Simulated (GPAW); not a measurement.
# Quasiparticle gap of LiF (P6_3mc) in GPAW

Aim: the G0W0 gap of LiF (P6_3mc) on LDA, step by step.

Calculated with GPAW 26.7.0; LDA and many-body steps on it, plane waves.

**1. Starting point**

It takes space group P6_3mc (No. 186, hexagonal). Conventional cell: a = 3.061 Å, b = 3.061 Å, c = 4.807 Å, α = 90.00°, β = 90.00°, γ = 120.00°. Li has 4 F at 1.85 to 1.86 Å nearest. Nearest to F lie 4 Li at 1.85 to 1.86 Å. Farther neighbours and most contacts between anions are not listed.

The cell and positions are those that the Materials Project relaxed with its own functionals (PBE, PBE+U or r2SCAN), kept fixed. This is not the form that LiF usually takes at ambient conditions.

**2. Ground state**

This step: GPAW 26.7.0; DFT, LDA, plane waves, PAW.

The ground-state density comes first.

The input, run.py:

```python
import json
import numpy as np
from gpaw.mpi import world
from ase import Atoms
from gpaw import GPAW, PW, FermiDirac

atoms = Atoms(['Li', 'Li', 'F', 'F'],
    cell=[[3.0609398175, 0.0000000000, 0.0000000000],
      [-1.5304699087, 2.6508516414, 0.0000000000],
      [0.0000000000, 0.0000000000, 4.8073245700]],
    scaled_positions=[[0.3333333333, 0.6666666667, 0.3811542600],
      [0.6666666667, 0.3333333333, 0.8811542600],
      [0.3333333333, 0.6666666667, 0.9938437400],
      [0.6666666667, 0.3333333333, 0.4938437400]],
    pbc=(True, True, True))
calc = GPAW(mode=PW(600),
    xc='LDA',
    kpts={'size': (9, 9, 6), 'gamma': True},
    occupations=FermiDirac(0.001),
    nbands=-8,
    convergence={'density': 1e-6, 'bands': -3},
    maxiter=100,
    txt='gs.txt')
atoms.calc = calc
res = {'energy': atoms.get_potential_energy()}
kpts = calc.get_ibz_k_points()
res['kpts'] = kpts
res['eigenvalues'] = [calc.get_eigenvalues(kpt=k) for k in range(len(kpts))]
res['n_electrons'] = calc.get_number_of_electrons()
calc.write('gs.gpw')

if world.rank == 0:
    with open('result.json', 'w') as f:
        json.dump(res, f, default=lambda x: x.tolist())
```

Started as:

```bash
$ mpirun -n 4 gpaw python run.py
```

Numbers of over 12 decimals in the logs are rounded to 6 here.

Log:

```text
__  _  _
 | _ |_)|_||  |
 |__||  | ||/\| - 26.7.0

Input parameters:
  mode=PW(ecut=600.0),
  convergence={'density': 1e-06, 'bands': -3},
  kpts=MonkhorstPack(size=(9, 9, 6), gamma=True),
  maxiter=100,
  nbands=-8,
  occupations=Occupations(name='fermi-dirac', width=0.001, fixmagmom=False),
  xc=XC(name='LDA')
  [... matrices ...]
Diagonalizing LCAO Hamiltonian
Converting LCAO to pw mode

        F
           Li

           F
        Li

Atoms  # Å, Bohr magnetons
|   | symbol |         x |        y |        z |    initial magnetic moments |
| 0 |     Li | -0.000000 | 1.767234 | 1.832332 | ( 0.0000,  0.0000,  0.0000) |
| 1 |     Li |  1.530470 | 0.883617 | 4.235995 | ( 0.0000,  0.0000,  0.0000) |
| 2 |      F | -0.000000 | 1.767234 | 4.777729 | ( 0.0000,  0.0000,  0.0000) |
| 3 |      F |  1.530470 | 0.883617 | 2.374067 | ( 0.0000,  0.0000,  0.0000) |

Unit cell  # Å
| periodic |         x |        y |        z |  lengths |     angles |
|      yes |  3.060940 | 0.000000 | 0.000000 | 3.060940 |  90.000000 |
|      yes | -1.530470 | 2.650852 | 0.000000 | 3.060940 |  90.000000 |
|      yes |  0.000000 | 0.000000 | 4.807325 | 4.807325 | 120.000000 |

Number of symmetries: 6
Symmetry operations  # r_c * U_cc + t_c -> r_c
|   | kind |            matrix            |
| 0 |  σ   |  1, 1, 0,  0,-1, 0,  0, 0, 1 |
| 1 |  E   |  1, 0, 0,  0, 1, 0,  0, 0, 1 |
| 2 |  C3  |  0, 1, 0, -1,-1, 0,  0, 0, 1 |
| 3 |  σ   |  0,-1, 0, -1, 0, 0,  0, 0, 1 |
| 4 |  σ   | -1, 0, 0,  1, 1, 0,  0, 0, 1 |
| 5 |  C3  | -1,-1, 0,  1, 0, 0,  0, 0, 1 |

BZ-sampling:
  Number of BZ points: 486
  Number of IBZ points: 62

  Monkhorst-Pack size: [9, 9, 6]
  Monkhorst-Pack shift: [0.0, 0.0, 0.083333]

K-points  # in reciprocal-cell coordinates
|     |                                coordinates |     weight |
|   0 | (  0.00000000,   0.00000000,   0.00000000) | 0.00205761 |
|   1 | (  0.00000000,   0.00000000,   0.16666667) | 0.00411523 |
|   2 | (  0.00000000,   0.00000000,   0.33333333) | 0.00411523 |
|   3 | (  0.00000000,   0.00000000,   0.50000000) | 0.00205761 |
|   4 | (  0.11111111,   0.00000000,  -0.33333333) | 0.01234568 |
|   5 | (  0.11111111,   0.00000000,  -0.16666667) | 0.01234568 |
|   6 | (  0.11111111,   0.00000000,   0.00000000) | 0.01234568 |
|   7 | (  0.11111111,   0.00000000,   0.16666667) | 0.01234568 |
|   8 | (  0.11111111,   0.00000000,   0.33333333) | 0.01234568 |
|   9 | (  0.11111111,   0.00000000,   0.50000000) | 0.01234568 |
| ... |                                            |            |
|  61 | (  0.44444444,   0.44444444,   0.50000000) | 0.01234568 |

Plane wave coefficients: 1323
Cutoff: 600.0 eV

Spin-components: 1 (collinear spins)
Bands:           16
Projectors:      16
Spin-degeneracy: 2
Datatype:        complex128

  Storage: CPU
  Wave functions: 20_681_216 bytes (5_170_304 per core)
  Projectors: 27_144_096 bytes (6_786_024 per core)
  [... matrices ...]
Parallelization:
  kpt:    4
  domain: 1
  band:   1

Density:
  Valence electrons: 16.0
  Components: 1
  Grid points: [18 18 28]
  Charge: 0.0  # |e|

Potential:
  Grid points: [18 18 28]

species:
  Li:
    name:    Lithium
    Z:       3.0
    valence: 1
    core:    2
    charge:  0.0  # [|e|]
    compensation charges:
      type: gauss
      rc: 0.33  # [Å]
      lmax: 2
    cutoffs:
      filter: 1.91  # [Å]
      core: 2.55  # [Å]
    projectors
    | kind |    occ | energy [eV] | rcut [Å] |
    |   2s |  1.000 |      -2.874 |    1.058 |
    |   2p |  0.000 |      -1.126 |    1.058 |
    |    s |        |      24.338 |    1.058 |

    Using partial waves for Li as LCAO basis

  F:
    name:    Fluorine
    Z:       9.0
    valence: 7
    core:    2
    charge:  0.0  # [|e|]
    compensation charges:
      type: gauss
      rc: 0.20  # [Å]
      lmax: 2
    cutoffs:
      filter: 1.14  # [Å]
      core: 0.74  # [Å]
    projectors
    | kind |    occ | energy [eV] | rcut [Å] |
    |   2s |  2.000 |     -29.647 |    0.635 |
    |   2p |  5.000 |     -11.293 |    0.635 |
    |    s |        |      -2.435 |    0.635 |
    |    p |        |      15.918 |    0.635 |
    |    d |        |       0.000 |    0.635 |

    Using partial waves for F as LCAO basis

Reference energy: -5797.135176  # eV

eigensolver:
  PPCG
  Converge bands: -3
  niter=2

density mixing:
  MSR1-Mixer
  Pratt-step length: 0.05
  Maximum mixing coefficient: 0.75
  Old densities: 10
  SVD Regularization: 0.005
  Good broyden scale: 1.0
  Trust region scale: 1.0
  Backstep threshold: 4.0
  History deletion threshold: 6.0
  Fourier metric: weight=20.0, sigma=0.015

occupation numbers:
  Fermi-Dirac:
    width: 0.0010  # eV

poisson solver:
  ecut: 4800.0  # eV

xc functional:
  name: None

Initialization done in: 1.622 s

convergence criteria:
- Maximum integral of absolute [dens]ity change: 1e-06 electrons / valence electron
- Maximum [total energy] change in last 3 cyles: 0.0005 eV / valence electron
- Maximum integral of absolute [eigenst]ate change: 4e-08 eV^2 / valence electron
maximum number of iterations: 100

SCF iterations
|iter     |     time |      energy | eigst |  dens |
|iter:   1|  |  -21.039442 | +1.00 |       |
|iter:   2|  |  -20.879607 | -0.58 | -1.00 |
|iter:   3|  |  -20.412956 | -0.77 | -1.05 |
|iter:   4|  |  -20.410531 | -3.09 | -1.47 |
|iter:   5|  |  -20.412157c| -3.48 | -1.78 |
|iter:   6|  |  -20.412171c| -5.21 | -2.95 |
|iter:   7|  |  -20.412176c| -6.11 | -3.29 |
|iter:   8|  |  -20.412176c| -7.53c| -4.86 |
|iter:   9|  |  -20.412176c| -7.89c| -5.28 |
|iter:  10|  |  -20.412176c| -8.77c| -6.43c|

Converged in 10 steps
SCF loop duration: 3.901 s (0.390 s/step)
Energy contributions relative to reference atoms: (reference = -5797.135176)
  [... matrices ...]
Energy contributions:
  Kinetic:          25.468694
  Coulomb:         -25.241697
  Zero:              0.398136
  External:          0.000000
  Xc:              -21.037309
  Entropy:          -0.000000
  Spinorbit:         0.000000
  ----------------------------
  Free energy:     -20.412176
  Extrapolated:    -20.412176

dipole moment: (0.000003, 0.000005, 14.670977)  # |e|*Ang

Fermi level: 0.445
Eigenvalues  # (at kpt = [0.000, 0.000, 0.000])
| band index |      eig [eV] | occ [0-2] |
|          0 |       -21.655 |     2.000 |
|          1 |       -21.362 |     2.000 |
|          2 |        -4.813 |     2.000 |
|          3 |        -2.988 |     2.000 |
|          4 |        -2.988 |     2.000 |
|          5 |        -2.648 |     2.000 |
|          6 |        -2.648 |     2.000 |
|          7 |        -2.498 |     2.000 |
|          8 |         5.061 |     0.000 |
|          9 |         9.313 |     0.000 |
|         10 |        12.602 |     0.000 |
|         11 |        15.808 |     0.000 |
|         12 |        15.808 |     0.000 |
|         13 |        16.911 |     0.000 |
|         14 |        16.911 |     0.000 |
|         15 |        17.583 |     0.000 |

Gap: 7.558 eV
Transition (v -> c):
  (s=0, k=0, n=7, [0.00, 0.00, 0.00]) -> (s=0, k=0, n=8, [0.00, 0.00, 0.00])
No difference between direct/indirect transitions
# Writing to gs.gpw (mode='')
  [... matrices ...]
```

Run time: 7.2 s. Hardware: 4 MPI ranks of Intel Xeon Platinum 8375C at 2.90GHz (Ice Lake), shared host; peak memory 0.66 GiB.

This step gave:

```
total energy               : -20.41 eV
gap                        : 7.558 eV
k of the valence top       : 0, 0, 0
k of the conduction bottom : 0, 0, 0
least direct gap           : 7.558 eV
```

The gap is direct, at Γ.

**3. Bands along the symmetry lines**

The cheap functional maps the bands first; the places of the edges decide which points the dearer methods must see.

The input, run.py:

```python
import json
import numpy as np
from gpaw.mpi import world
from gpaw import GPAW

path = [[0.000000, 0.000000, 0.000000],
    [0.062500, 0.000000, 0.000000],
    [0.125000, 0.000000, 0.000000],
    [0.187500, 0.000000, 0.000000],
    [0.250000, 0.000000, 0.000000],
    [0.312500, 0.000000, 0.000000],
    [0.375000, 0.000000, 0.000000],
    [0.437500, 0.000000, 0.000000],
    [0.500000, 0.000000, 0.000000],
    [0.479167, 0.041667, 0.000000],
    [0.458333, 0.083333, 0.000000],
    [0.437500, 0.125000, 0.000000],
    [0.416667, 0.166667, 0.000000],
    [0.395833, 0.208333, 0.000000],
    [0.375000, 0.250000, 0.000000],
    [0.354167, 0.291667, 0.000000],
    [0.333333, 0.333333, 0.000000],
    [0.291667, 0.291667, 0.000000],
    [0.250000, 0.250000, 0.000000],
    [0.208333, 0.208333, 0.000000],
    [0.166667, 0.166667, 0.000000],
    [0.125000, 0.125000, 0.000000],
    [0.083333, 0.083333, 0.000000],
    [0.041667, 0.041667, 0.000000],
    [0.000000, 0.000000, 0.000000],
    [0.000000, 0.000000, 0.062500],
    [0.000000, 0.000000, 0.125000],
    [0.000000, 0.000000, 0.187500],
    [0.000000, 0.000000, 0.250000],
    [0.000000, 0.000000, 0.312500],
    [0.000000, 0.000000, 0.375000],
    [0.000000, 0.000000, 0.437500],
    [0.000000, 0.000000, 0.500000],
    [0.062500, 0.000000, 0.500000],
    [0.125000, 0.000000, 0.500000],
    [0.187500, 0.000000, 0.500000],
    [0.250000, 0.000000, 0.500000],
    [0.312500, 0.000000, 0.500000],
    [0.375000, 0.000000, 0.500000],
    [0.437500, 0.000000, 0.500000],
    [0.500000, 0.000000, 0.500000],
    [0.479167, 0.041667, 0.500000],
    [0.458333, 0.083333, 0.500000],
    [0.437500, 0.125000, 0.500000],
    [0.416667, 0.166667, 0.500000],
    [0.395833, 0.208333, 0.500000],
    [0.375000, 0.250000, 0.500000],
    [0.354167, 0.291667, 0.500000],
    [0.333333, 0.333333, 0.500000],
    [0.291667, 0.291667, 0.500000],
    [0.250000, 0.250000, 0.500000],
    [0.208333, 0.208333, 0.500000],
    [0.166667, 0.166667, 0.500000],
    [0.125000, 0.125000, 0.500000],
    [0.083333, 0.083333, 0.500000],
    [0.041667, 0.041667, 0.500000],
    [0.000000, 0.000000, 0.500000],
    [0.500000, 0.000000, 0.500000],
    [0.500000, 0.000000, 0.437500],
    [0.500000, 0.000000, 0.375000],
    [0.500000, 0.000000, 0.312500],
    [0.500000, 0.000000, 0.250000],
    [0.500000, 0.000000, 0.187500],
    [0.500000, 0.000000, 0.125000],
    [0.500000, 0.000000, 0.062500],
    [0.500000, 0.000000, 0.000000],
    [0.333333, 0.333333, 0.500000],
    [0.333333, 0.333333, 0.437500],
    [0.333333, 0.333333, 0.375000],
    [0.333333, 0.333333, 0.312500],
    [0.333333, 0.333333, 0.250000],
    [0.333333, 0.333333, 0.187500],
    [0.333333, 0.333333, 0.125000],
    [0.333333, 0.333333, 0.062500],
    [0.333333, 0.333333, 0.000000]]
calc = GPAW('gs.gpw').fixed_density(kpts=path,
    symmetry='off',
    nbands=18,
    convergence={'bands': 14},
    txt='bands.txt')
res = {}
kpts = calc.get_ibz_k_points()
res['kpts'] = kpts
res['eigenvalues'] = [calc.get_eigenvalues(kpt=k) for k in range(len(kpts))]
res['n_electrons'] = calc.get_number_of_electrons()

if world.rank == 0:
    with open('result.json', 'w') as f:
        json.dump(res, f, default=lambda x: x.tolist())
```

Started as:

```bash
$ mpirun -n 4 gpaw python run.py
```

Log:

```text
Diagonalizing LCAO Hamiltonian
Converting LCAO to pw mode
convergence criteria:
- Maximum integral of absolute [eigenst]ate change: 4e-08 eV^2 / valence electron
maximum number of iterations: 100

SCF iterations
|iter     |     time |      energy | eigst |  dens |
|iter:   1|  |             | +1.26 |       |
|iter:   2|  |             | -0.48 |       |
|iter:   3|  |             | -2.30 |       |
|iter:   4|  |             | -3.92 |       |
|iter:   5|  |             | -5.33 |       |
|iter:   6|  |             | -6.75 |       |
|iter:   7|  |             | -7.87c|       |
SCF steps: 7
  __  _  _
 | _ |_)|_||  |
 |__||  | ||/\| - 26.7.0

Input parameters:
  mode=PW(ecut=600.0),
  convergence={'bands': 14},
  gpts=array([18, 18, 28]),
  kpts=KPoints(kpts=array([[0.      , 0.      , 0.      ],
         [0.0625  , 0.      , 0.      ],
         [0.125   , 0.      , 0.      ],
         [0.1875  , 0.      , 0.      ],
[...]
[0.479167, 0.041667, 0.      ],
         [0.458333, 0.083333, 0.      ],
[...]
[0.416667, 0.166667, 0.      ],
[...]
[0.5     , 0.      , 0.0625  ],
         [0.5     , 0.      , 0.      ],
[...]
[0.333333, 0.333333, 0.125   ],
         [0.333333, 0.333333, 0.0625  ],
         [0.333333, 0.333333, 0.      ]])),
  maxiter=100,
  nbands=18,
  occupations=Occupations(name='fermi-dirac', width=0.001, fixmagmom=False),
  parallel={},
  symmetry=Symmetry(point_group=False, time_reversal=False),
  xc=XC(name='LDA')
  [... matrices ...]
timing:  # [seconds]
  Total: 0.031  # ━━━━━━━━━━━━━━━━━━━━━━━━━━━━━━━━━━━━━━━━━━━━━━━━━━━━━━━━━━━
```

Run time: 6.8 s. Hardware: 4 MPI ranks; peak memory 0.7 GiB.

This step gave:

- gap: 7.558 eV
- k of the valence top: 0, 0, 0
- k of the conduction bottom: 0, 0, 0
- least direct gap: 7.558 eV

The gap is 7.558 eV, as in the run before at this level.

The electronic bands at the labelled points (eV, zero at the top of the highest filled band; v1 is the highest filled band, c1 the lowest empty one):

```
    point     v4     v3     v2     v1     c1     c2     c3     c4
        Γ  -0.49  -0.15  -0.15   0.00   7.56  11.81  15.10  18.31
  halfway  -0.80  -0.78  -0.27  -0.19   8.89  12.44  14.56  16.52
        M  -1.10  -1.07  -0.58  -0.41  10.97  11.92  14.66  14.79
  halfway  -1.28  -0.82  -0.74  -0.52  11.33  12.37  14.34  14.77
        K  -1.25  -1.08  -0.66  -0.66  11.81  12.98  14.15  14.15
  halfway  -0.95  -0.63  -0.43  -0.25   9.29  12.52  14.93  15.76
        Γ  -0.49  -0.15  -0.15   0.00   7.56  11.81  15.10  18.31
  halfway  -0.44  -0.38  -0.20  -0.20   8.03  10.83  15.98  18.33
        A  -0.32  -0.32  -0.32  -0.32   9.26   9.26  17.38  17.38
  halfway  -0.59  -0.59  -0.54  -0.54   9.98   9.98  16.01  16.01
        L  -0.75  -0.75  -0.60  -0.60  10.88  10.88  14.70  14.70
  halfway  -1.09  -1.09  -0.45  -0.45  11.38  11.38  14.16  14.16
        H  -1.40  -1.40  -0.40  -0.40  12.24  12.24  13.22  13.22
  halfway  -0.79  -0.79  -0.47  -0.47  10.23  10.23  15.69  15.69
        A  -0.32  -0.32  -0.32  -0.32   9.26   9.26  17.38  17.38
jump to L  -0.75  -0.75  -0.60  -0.60  10.88  10.88  14.70  14.70
  halfway  -0.97  -0.92  -0.51  -0.51  10.90  11.34  14.65  14.92
        M  -1.10  -1.07  -0.58  -0.41  10.97  11.92  14.66  14.79
jump to H  -1.40  -1.40  -0.40  -0.40  12.24  12.24  13.22  13.22
  halfway  -1.34  -1.26  -0.52  -0.52  11.92  12.70  13.63  13.63
        K  -1.25  -1.08  -0.66  -0.66  11.81  12.98  14.15  14.15
```

**4. Empty states on the mesh, 3×3×4 mesh, 98 bands**

The sums over transitions need many empty states on a uniform mesh; this step solves for them.

The input, run.py:

```python
import json
import numpy as np
from gpaw.mpi import world
from gpaw import GPAW

calc = GPAW('gs.gpw').fixed_density(kpts={'size': (3, 3, 4), 'gamma': True},
    parallel={'domain': 1, 'band': 1},
    txt='nscf.txt')
calc.diagonalize_full_hamiltonian(nbands=98)
calc.write('full.gpw', mode='all')
res = {}
kpts = calc.get_ibz_k_points()
res['kpts'] = kpts
res['eigenvalues'] = [calc.get_eigenvalues(kpt=k) for k in range(len(kpts))]
res['n_electrons'] = calc.get_number_of_electrons()

if world.rank == 0:
    with open('result.json', 'w') as f:
        json.dump(res, f, default=lambda x: x.tolist())
```

Started as:

```bash
$ mpirun -n 4 gpaw python run.py
```

Log:

```text
Diagonalizing LCAO Hamiltonian
Converting LCAO to pw mode
convergence criteria:
- Maximum integral of absolute [eigenst]ate change: 4e-08 eV^2 / valence electron
maximum number of iterations: 100

SCF iterations
|iter     |     time |      energy | eigst |  dens |
|iter:   1|  |             | +1.14 |       |
|iter:   2|  |             | -0.44 |       |
|iter:   3|  |             | -1.37 |       |
[...]
|iter:   8|  |             | -6.25 |       |
|iter:   9|  |             | -7.25 |       |
|iter:  10|  |             | -7.77c|       |
SCF steps: 10
  __  _  _
 | _ |_)|_||  |
 |__||  | ||/\| - 26.7.0

Input parameters:
  mode=PW(ecut=600.0),
  convergence={'density': 1e-06, 'bands': -3},
  gpts=array([18, 18, 28]),
  kpts=MonkhorstPack(size=(3, 3, 4), gamma=True),
  maxiter=100,
  nbands=16,
  occupations=Occupations(name='fermi-dirac', width=0.001, fixmagmom=False),
  parallel={'domain': 1, 'band': 1},
  xc=XC(name='LDA')
Matrix size: 1309x1309
# Writing to full.gpw (mode='all')
  [... matrices ...]

timing:  # [seconds]
  Total: 4.423  # ━━━━━━━━━━━━━━━━━━━━━━━━━━━━━━━━━━━━━━━━━━━━━━━━━━━━━━━━━━━
```

The job ended after 8.1 s (4 MPI ranks; peak memory 1.2 GiB).

This step gave:

* gap: 7.558 eV
* k of the valence top: 0, 0, 0
* k of the conduction bottom: 0, 0, 0
* least direct gap: 7.558 eV
* k points computed: 10
* lowest point of the top converged band, above the valence top: 91.4471 eV

On this mesh the gap is 7.558 eV.

[end of part 1 of 2]

[Paths, hosts, dates, memory and timing lines, banners, echoed tables and standing remarks are left out of the program output.]

[Logs are printed without paths, hosts, clocks, repeated set-up lines and the standing remarks that a program may print on its own settings, such as how far it seeks lower states.]

[Runs of the session that timed out or met a known fault of the program may be left out.]

[Hosts, paths, dates, database ids (printed as entryN), source tags and the programs' standing remarks are cut or masked in the printed files.]
